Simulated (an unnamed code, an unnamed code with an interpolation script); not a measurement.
Rows from a G0W0 calculation on Al2ZnSe4 (I-4) (unnamed code; G0W0 on LDA, plane waves, PAW; PAW set soft_1; 4×4×4 mesh, 688 empty bands, screening to 150 eV, PAW set soft_1 files), in eV. Spin-orbit coupling is left out.

```csv
row,k,band,start,Σx,Σc at the solution,Vxc
A,Γ,c3,9.206,-7.455,-3.926,-11.964
B,Γ,v3,5.327,-18.352,1.621,-16.015
C,Γ,v1,5.370,-18.427,1.639,-16.061
D,Γ,c1,7.557,-9.290,-3.789,-13.772
E,Γ,c2,8.064,-6.135,-3.676,-10.206
F,Γ,c4,10.517,-7.272,-4.262,-12.020
```

**Question.** Work out each quasiparticle level and how far it moved.

The quasiparticle equation reads E = start + Σx + Σc(E) − Vxc.

```csv
row,E (eV),shift (eV)
A,9.789,+0.583
B,4.612,−0.715
C,4.643,−0.727
D,8.250,+0.692
E,8.460,+0.395
F,11.002,+0.485
```

Limits: not at the basis limit; no spin-orbit coupling.

The run (unnamed code, G0W0, LDA, Al2ZnSe4, 7 atoms, k-mesh 4×4×4, cutoff 420 eV, 688 empty bands, screening cutoff 150 eV, contour deformation) took 3.6 min on 1 × NVIDIA H100 80GB HBM3 (shared by up to 6 runs) with 2 threads of AMD EPYC 7R13 (Zen 3), shared host.

[Paths, hosts, dates, memory and timing lines, banners, echoed tables and standing remarks are left out of the program output.]

[Logs are printed without paths, hosts, clocks, repeated set-up lines and the standing remarks that a program may print on its own settings, such as how far it seeks lower states.]

[Runs of the session that timed out or met a known fault of the program may be left out.]

[Hosts, paths, dates, database ids (printed as entryN), source tags and the programs' standing remarks are cut or masked in the printed files.]
